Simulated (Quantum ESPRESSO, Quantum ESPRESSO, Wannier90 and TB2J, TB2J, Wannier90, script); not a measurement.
## CrWN2: a test of exchange couplings that could not be completed

Aim: exchange couplings of CrWN2 from a Wannier model, and a test of them on the energies of other orders.

Main program and level: Quantum ESPRESSO, Wannier90 and TB2J; PBE, plane waves, collinear spins.

### Step 1. The starting structure

The structure is trigonal, space group R3m (No. 160). The conventional cell has a = 2.857 Å, b = 2.857 Å, c = 15.989 Å, α = 90.00°, β = 90.00°, γ = 120.00°. Nearest to Cr lie 6 N at 2.11 Å. Nearest to W lie 6 N at 2.13 to 2.14 Å. Nearest to N lie 3 Cr at 2.11 Å and 3 W at 2.14 Å. Nearest to N lie 3 Cr at 2.11 Å and 3 W at 2.13 Å. Farther neighbours and most contacts between anions are not listed.

Structure file:

```cif
data_structure
_symmetry_space_group_name_H-M 'P 1'
_symmetry_Int_Tables_number 1
_cell_length_a 5.5790
_cell_length_b 5.5790
_cell_length_c 5.5790
_cell_angle_alpha 29.671
_cell_angle_beta 29.671
_cell_angle_gamma 29.671
_cell_volume 37.67
loop_
_atom_site_label
_atom_site_type_symbol
_atom_site_fract_x
_atom_site_fract_y
_atom_site_fract_z
_atom_site_occupancy
Cr1 Cr 0.83209 0.83209 0.83209 1
W2 W 0.99839 0.99839 0.99839 1
N3 N 0.41695 0.41695 0.41695 1
N4 N 0.24737 0.24737 0.24737 1
```

The cell is taken from the Materials Project. The cell comes from a database of computed structures and need not be a phase that has been made.

### Step 2. Collinear state

Isotropic couplings come from the two spin channels of a collinear state, so this run has no spin–orbit coupling. It also sets the energy scale for the windows.

Starting order: parallel moments.

scf.in reads:

```
&control
  calculation = 'scf', prefix = 'w', outdir = './tmp', pseudo_dir = './pseudo'
/
&system
  ibrav = 0, nat = 4, ntyp = 3
  ecutwfc = 71
  occupations = 'smearing', smearing = 'fd', degauss = 0.003675
  nbnd = 31
  nspin = 2
  starting_magnetization(1) = 0.321
/
&electrons
  conv_thr = 1e-09, mixing_beta = 0.4, mixing_mode = 'plain', electron_maxstep = 100
/
CELL_PARAMETERS angstrom
 1.42845686 0.82471995 5.32954696
 -1.42845686 0.82471995 5.32954696
 0.00000000 -1.64943990 5.32954696
ATOMIC_SPECIES
 Cr 1.0 Cr.upf
 W 1.0 W.upf
 N 1.0 N.upf
ATOMIC_POSITIONS crystal
 Cr 0.83209400 0.83209400 0.83209400
 W 0.99838800 0.99838800 0.99838800
 N 0.41695100 0.41695100 0.41695100
 N 0.24736800 0.24736800 0.24736800
K_POINTS automatic
 7 7 7 0 0 0
```

The run is started by

```
$ OMP_NUM_THREADS=1 mpirun -n 4 pw.x -nk 4 -in scf.in > scf.out
```

Numbers of over 12 decimals in the logs are rounded to 6 here.

What it wrote:

```text
[excerpt: banner, timings and solver notes left out]
Program PWSCF v.7.5 starts
     bravais-lattice index     =            0
     lattice parameter (alat)  =      10.5427  a.u.
     unit-cell volume          =     254.2212 (a.u.)^3
     number of atoms/cell      =            4
     number of atomic types    =            3
     number of electrons       =        38.00
     number of Kohn-Sham states=           31
     kinetic-energy cutoff     =      71.0000  Ry
     charge density cutoff     =     284.0000  Ry
     scf convergence threshold =      1.0E-09
     mixing beta               =       0.4000
     number of iterations used =            8  plain     mixing
     Exchange-correlation= PBE
                           (   1   4   3   4   0   0   0)
     celldm(1)=  10.542694  celldm(2)=   0.000000  celldm(3)=   0.000000
     celldm(4)=   0.000000  celldm(5)=   0.000000  celldm(6)=   0.000000
     crystal axes: (cart. coord. in units of alat)
               a(1) = (   0.256044   0.147827   0.955295 )
               a(2) = (  -0.256044   0.147827   0.955295 )
               a(3) = (   0.000000  -0.295654   0.955295 )
     reciprocal axes: (cart. coord. in units 2 pi/alat)
               b(1) = (  1.952790  1.127444  0.348932 )
               b(2) = ( -1.952790  1.127444  0.348932 )
               b(3) = (  0.000000 -2.254888  0.348932 )
     PseudoPot. # 1 for Cr read from file:
     ./pseudo/Cr.upf
     Pseudo is Norm-conserving + core correction, Zval = 14.0
     Generated using ONCVPSP code by D. R. Hamann
     PseudoPot. # 2 for W  read from file:
     ./pseudo/W.upf
     Pseudo is Norm-conserving + core correction, Zval = 14.0
     Generated using ONCVPSP code by D. R. Hamann
     PseudoPot. # 3 for N  read from file:
     ./pseudo/N.upf
     Pseudo is Norm-conserving + core correction, Zval =  5.0
     Generated using ONCVPSP code by D. R. Hamann
     atomic species   valence    mass     pseudopotential
     Cr               14.00     1.00000     Cr( 1.00)
     W                14.00     1.00000     W ( 1.00)
     N                 5.00     1.00000     N ( 1.00)
     Starting magnetic structure
     atomic species   magnetization
     Cr              0.321
     W               0.000
     N               0.000
[... cut ...]
          k =-0.2790 1.4496 0.1495 (  2569 PWs)   bands (ev):
   -54.9429 -49.8387 -21.4462 -21.2796 -21.1362 -19.5403 -19.3054 -19.0489
     4.1739   4.2621  12.4272  12.8931  13.4813  14.0651  15.4722  15.7726
    17.5769  20.9646  21.9673  22.3665  22.6742  23.2244  23.7110  23.8968
    24.4036  25.4737  29.2023  30.5308  32.8937  33.5078  34.3601
          k = 1.3949 0.8053-0.1994 (  2578 PWs)   bands (ev):
   -54.9621 -49.8481 -21.4592 -21.2294 -21.0960 -19.3729 -19.3571 -18.9096
     3.6932   4.0701  12.5669  13.2538  13.5413  15.0329  15.5217  16.0744
    17.2716  20.7100  21.4407  22.3608  22.5595  22.9427  23.1753  23.5422
    23.7300  25.0237  28.3036  29.9586  32.6648  34.0172  35.0736
          k = 0.0000 0.0000 0.4486 (  2583 PWs)   bands (ev):
   -55.0065 -49.8696 -21.4918 -21.0566 -21.0566 -19.4741 -18.7751 -18.7751
     2.5854   3.6708  12.1553  14.3809  14.9687  14.9687  16.7134  16.7134
    19.3187  19.7806  19.7806  21.4180  21.4180  21.5615  23.3518  23.3518
    24.1166  24.5509  24.5509  27.8437  33.3004  34.7816  36.4284
          k = 0.0000 1.9328 0.1495 (  2573 PWs)   bands (ev):
   -54.9929 -49.8629 -21.4809 -21.1104 -21.0688 -19.4395 -18.9643 -18.8170
     2.9750   3.7388  12.6181  13.9866  14.2242  15.2438  16.1862  16.1902
    18.0210  20.1541  20.8588  21.5644  21.9175  22.1202  23.0322  23.6287
    23.8867  24.4417  25.7857  28.8384  33.1985  34.5462  35.5170
     the Fermi energy is    20.6886 ev
!    total energy              =    -371.29257504 Ry
     estimated scf accuracy    <          6.0E-10 Ry
     smearing contrib. (-TS)   =      -0.00117371 Ry
     internal energy E=F+TS    =    -371.29140133 Ry
     The total energy is F=E-TS. E is the sum of the following terms:
     one-electron contribution =     -67.40337961 Ry
     hartree contribution      =      59.50779375 Ry
     xc contribution           =     -72.10784738 Ry
     ewald contribution        =    -291.28796809 Ry
     total magnetization       =     2.62 Bohr mag/cell
     absolute magnetization    =     2.71 Bohr mag/cell
     convergence has been achieved in  15 iterations
     XML data file, charge density, pseudopotentials, collected wavefunctions
     Called by init_run:
     Called by electrons:
     Called by c_bands:
     Called by *egterg:
     Called by h_psi:
                                        0.00s GPU  (    1069 calls)
     General routines
     Parallel routines
=------------------------------------------------------------------------------=
   JOB DONE.
=------------------------------------------------------------------------------=
=------------------------------------------------------------------------------=
   JOB DONE.
=------------------------------------------------------------------------------=
```

The job ended after 95 s (4 MPI ranks of Arm Neoverse V2, shared host; 6.3 min of CPU time).

Read from the output:

```yaml
fermi_energy: 20.69 eV
magnetization: 2.62 μB
absolute_magnetization: 2.71 μB
```

Spin moment in the sphere by atom:

| atom | spin moment in the sphere (μB) |
| --- | --- |
| Cr1 | 2.14 |
| W2 | 0.06 |
| N3 | 0.02 |
| N4 | -0.01 |

The run ends ferromagnetic, in the typed pattern.

### Step 3. States on the Wannier mesh

This interface needs every point of a uniform mesh, without symmetry, and many empty states for the outer window.

nscf.in reads:

```
&control
  calculation = 'nscf', prefix = 'w', outdir = './tmp', pseudo_dir = './pseudo', verbosity = 'low'
/
&system
  ibrav = 0, nat = 4, ntyp = 3
  ecutwfc = 71
  occupations = 'smearing', smearing = 'fd', degauss = 0.003675
  nbnd = 40
  nspin = 2
  starting_magnetization(1) = 0.321
  nosym = .true., noinv = .true.
/
&electrons
  conv_thr = 1e-09, mixing_beta = 0.4, mixing_mode = 'plain', electron_maxstep = 100, diago_full_acc = .true.
/
CELL_PARAMETERS angstrom
 1.42845686 0.82471995 5.32954696
 -1.42845686 0.82471995 5.32954696
 0.00000000 -1.64943990 5.32954696
ATOMIC_SPECIES
 Cr 1.0 Cr.upf
 W 1.0 W.upf
 N 1.0 N.upf
ATOMIC_POSITIONS crystal
 Cr 0.83209400 0.83209400 0.83209400
 W 0.99838800 0.99838800 0.99838800
 N 0.41695100 0.41695100 0.41695100
 N 0.24736800 0.24736800 0.24736800
K_POINTS crystal
125
 0.0000000000 0.0000000000 0.0000000000 0.00800000
 0.0000000000 0.0000000000 0.2000000000 0.00800000
 0.0000000000 0.0000000000 0.4000000000 0.00800000
 ... (the rest of the uniform mesh)
```

The run is started by

```
$ OMP_NUM_THREADS=1 mpirun -n 4 pw.x -nk 4 -in nscf.in > nscf.out
```

What it wrote:

```text
[excerpt: banner, timings and solver notes left out]
[banner, memory and clock lines left out]
     bravais-lattice index     =            0
     lattice parameter (alat)  =      10.5427  a.u.
     unit-cell volume          =     254.2212 (a.u.)^3
     number of atoms/cell      =            4
     number of atomic types    =            3
     number of electrons       =        38.00
     number of Kohn-Sham states=           40
     kinetic-energy cutoff     =      71.0000  Ry
     charge density cutoff     =     284.0000  Ry
[...]
new r_m :   0.1557 (alat units)  1.6410 (a.u.) for type    3
     The potential is recalculated from file :
     ./tmp/w.save/charge-density
     Starting wfcs are   28 randomized atomic wfcs +   12 random wfcs
     Band Structure Calculation
     End of band structure calculation
     Number of k-points >= 100: set verbosity='high' to print the bands.
     the Fermi energy is    20.6623 ev
     (compare with:    20.6886 eV, computed in scf)
     XML data file, pseudopotentials, collected wavefunctions
                                        0.00s GPU  (    2643 calls)
                                        0.00s GPU  (    2643 calls)
```

Run time: 3.1 min. Hardware: 4 MPI ranks; 12 min of CPU time.

### Step 4. The interface to Wannier90, spin up

Overlaps and projections are written for Wannier90; the same call with spin_component = 'down' serves the other channel.

pw2wan.in reads:

```
&inputpp
  outdir = './tmp', prefix = 'w', seedname = 'w_up'
  write_mmn = .true., write_amn = .true., spin_component = 'up'
/
```

The run is started by

```
$ OMP_NUM_THREADS=1 mpirun -n 4 pw2wannier90.x -in pw2wan.in > pw2wannier90_up.out
```

What it wrote:

```text
[excerpt: banner, timings and solver notes left out]
[banner, memory and clock lines left out]
     Reading nscf_save data
     ./tmp/w.save/
     IMPORTANT: XC functional enforced from input :
     Exchange-correlation= PBE
                           (   1   4   3   4   0   0   0)
     Any further DFT definition will be discarded
     Please, verify this is what you really want
     Reading collected, re-writing distributed wavefunctions
      Spin CASE ( up )
  Wannier mode is: standalone
  -----------------
  *** Reading nnkp
  -----------------
[...]
[... cut ...]
    0.000000    0.000000    0.708934  1  2  1    1.000000
    0.000000    0.000000    0.708934  1  3  1    1.000000
  Reading data about k-point neighbours
  All neighbours are found
  Opening pp-files
  *** Compute  A projections
  Number of local k points =      250
  AMN calculated
  ---------------
  *** Compute  M
  ---------------
  Number of local k points =      250
  MMN calculated
  *** Orbital terms are not computed
  *** SHC terms are not computed
  ----------------
  *** Write bands
  ----------------
  *** Plot info is not printed
  *** Parity info is not printed
  ------------
  *** Stop pp
  ------------
     Internal routines:
     Internal routines:
```

Wall time 24 s (4 MPI ranks).

### Step 5. Wannier90, spin up

The subspace is chosen for smoothness across the zone with the frozen states kept; with no localisation steps the functions are the projections of the trial orbitals on that subspace.

w_up.win reads:

```
num_wann = 20
num_bands = 32
exclude_bands = 1-8
dis_win_max = 45.85
dis_froz_max = 22.69
dis_num_iter = 100
dis_conv_tol = 1e-7
dis_mix_ratio = 0.8
num_iter = 0
conv_tol = 1e-6
conv_window = 4
num_print_cycles = 50
guiding_centres = true
write_hr = true
write_xyz = true
begin projections
f=0.832094,0.832094,0.832094:s;d
f=0.998388,0.998388,0.998388:s;d
f=0.416951,0.416951,0.416951:s;p
f=0.247368,0.247368,0.247368:s;p
end projections
begin unit_cell_cart
ang
 1.42845686 0.82471995 5.32954696
 -1.42845686 0.82471995 5.32954696
 0.00000000 -1.64943990 5.32954696
end unit_cell_cart
begin atoms_frac
Cr 0.83209400 0.83209400 0.83209400
W 0.99838800 0.99838800 0.99838800
N 0.41695100 0.41695100 0.41695100
N 0.24736800 0.24736800 0.24736800
end atoms_frac
mp_grid = 5 5 5
begin kpoints
 0.0000000000 0.0000000000 0.0000000000
 0.0000000000 0.0000000000 0.2000000000
 0.0000000000 0.0000000000 0.4000000000
 ... (the rest of the uniform mesh)
end kpoints
```

The run is started by

```
$ OMP_NUM_THREADS=1 mpirun -n 4 wannier90.x w_up > wannier90_up.out
```

What it wrote:

```text
[excerpt: banners, tables of k-points and intermediate centres left out]
                                    SYSTEM
                                    ------
                              Lattice Vectors (Ang)
                    a_1     1.428457   0.824720   5.329547
                    a_2    -1.428457   0.824720   5.329547
                    a_3     0.000000  -1.649440   5.329547
                   Unit Cell Volume:      37.67170  (Ang^3)
                        Reciprocal-Space Vectors (Ang^-1)
                    b_1     2.199291   1.269761   0.392978
[...]
 All done: wannier90 exiting
```

Wannier90's subspace iteration was stopped at its cap, which is common practice; the check of the interpolation is the first test of the model.

This step gave:

* gauge-invariant spread: 15.86 Å²
* diagonal spread: 0.03633 Å²
* off-diagonal spread: 4.126 Å²
* total spread: 20.02 Å²

Interpolated by postw90 (geninterp) along a path through the zone, the model misses the run's bands near the Fermi energy by 17 meV r.m.s. (69 meV at most).

### Step 6. Wannier90, spin down

w_dn.win is the same file as w_up.win; the overlaps are those of the other spin channel.

The run is started by

```
$ OMP_NUM_THREADS=1 mpirun -n 4 wannier90.x w_dn > wannier90_dn.out
```

What it wrote:

```text
[excerpt: banners, tables of k-points and intermediate centres left out]
                                    SYSTEM
                                    ------
                              Lattice Vectors (Ang)
                    a_1     1.428457   0.824720   5.329547
                    a_2    -1.428457   0.824720   5.329547
                    a_3     0.000000  -1.649440   5.329547
                   Unit Cell Volume:      37.67170  (Ang^3)
                        Reciprocal-Space Vectors (Ang^-1)
                    b_1     2.199291   1.269761   0.392978
[...]
 All done: wannier90 exiting
```

Wannier90's subspace iteration was stopped at its cap, which is common practice; the check of the interpolation is the first test of the model.

Numbers from this step:

| Property | Result |
| --- | --- |
| gauge-invariant spread | 16.26 Å² |
| diagonal spread | 0.05202 Å² |
| off-diagonal spread | 4.097 Å² |
| total spread | 20.41 Å² |

Interpolated by postw90 (geninterp) along a path through the zone, the model misses the run's bands near the Fermi energy by 21 meV r.m.s. (154 meV at most).

### Step 7. Couplings by TB2J

The run is started by

```
$ OMP_NUM_THREADS=1 wann2J.py --posfile POSCAR --efermi 20.6886 --kmesh 9 9 9 --elements Cr --prefix_up w_up --prefix_down w_dn --emin -20.0 --nz 60 --rcut 8 --np 1 --output_path TB2J_results > tb2j.out
```

What it wrote:

```text
TB2J version 0.9.22
Copyright (C) 2018-2026  TB2J group.
This software is distributed with the 2-Clause BSD License, without any warranty. For more details, see the LICENSE file delivered with this software.
Reading atomic structure from file ./POSCAR.
Reading Wannier90 hamiltonian: spin up.
Reading Wannier90 hamiltonian: spin down.
Starting to calculate exchange.
Using CPU for calculation.
starting to prepare eigenvalues and eigenvectors for 729 k-points...
Finished preparing eigenvalues and eigenvectors.
starting to prepare eigenvalues and eigenvectors for 729 k-points...
Finished preparing eigenvalues and eigenvectors.
A gap is found at -19.551102, set emin to it.
Green's function Calculation started.
All calculation finished. The results are in TB2J_results directory.
```

The first shells as TB2J gives them (meV; mean, least and largest), not tested:

| pair | distance (Å) | pairs | mean | least | largest |
| --- | --- | --- | --- | --- | --- |
| Cr-Cr | 2.857 | 6 | -35.1 | -35.8 | -34.7 |
| Cr-Cr | 4.948 | 6 | -0.232 | -0.425 | -0.135 |
| Cr-Cr | 5.579 | 6 | 0.840 | 0.789 | 0.866 |
| Cr-Cr | 5.714 | 6 | -3.88 | -3.99 | -3.67 |
| Cr-Cr | 6.268 | 6 | -1.03 | -1.07 | -1.01 |

[end of part 1 of 2]

[Logs and program files are shortened in this print: banners, set-up blocks, solver, clock and traceback lines can be left out without a mark of their own.]

[Logs are printed without paths, hosts, clocks, repeated set-up lines and the standing remarks that a program may print on its own settings, such as how far it seeks lower states.]

[Hosts, paths, dates, database ids (printed as entryN), source tags and the programs' standing remarks are cut or masked in the printed files.]

[Where a cell is said to come from a database of computed structures, the database is the Materials Project.]

[Lattice constants of own cells that a recipe calls measured were typed without a cited source.]
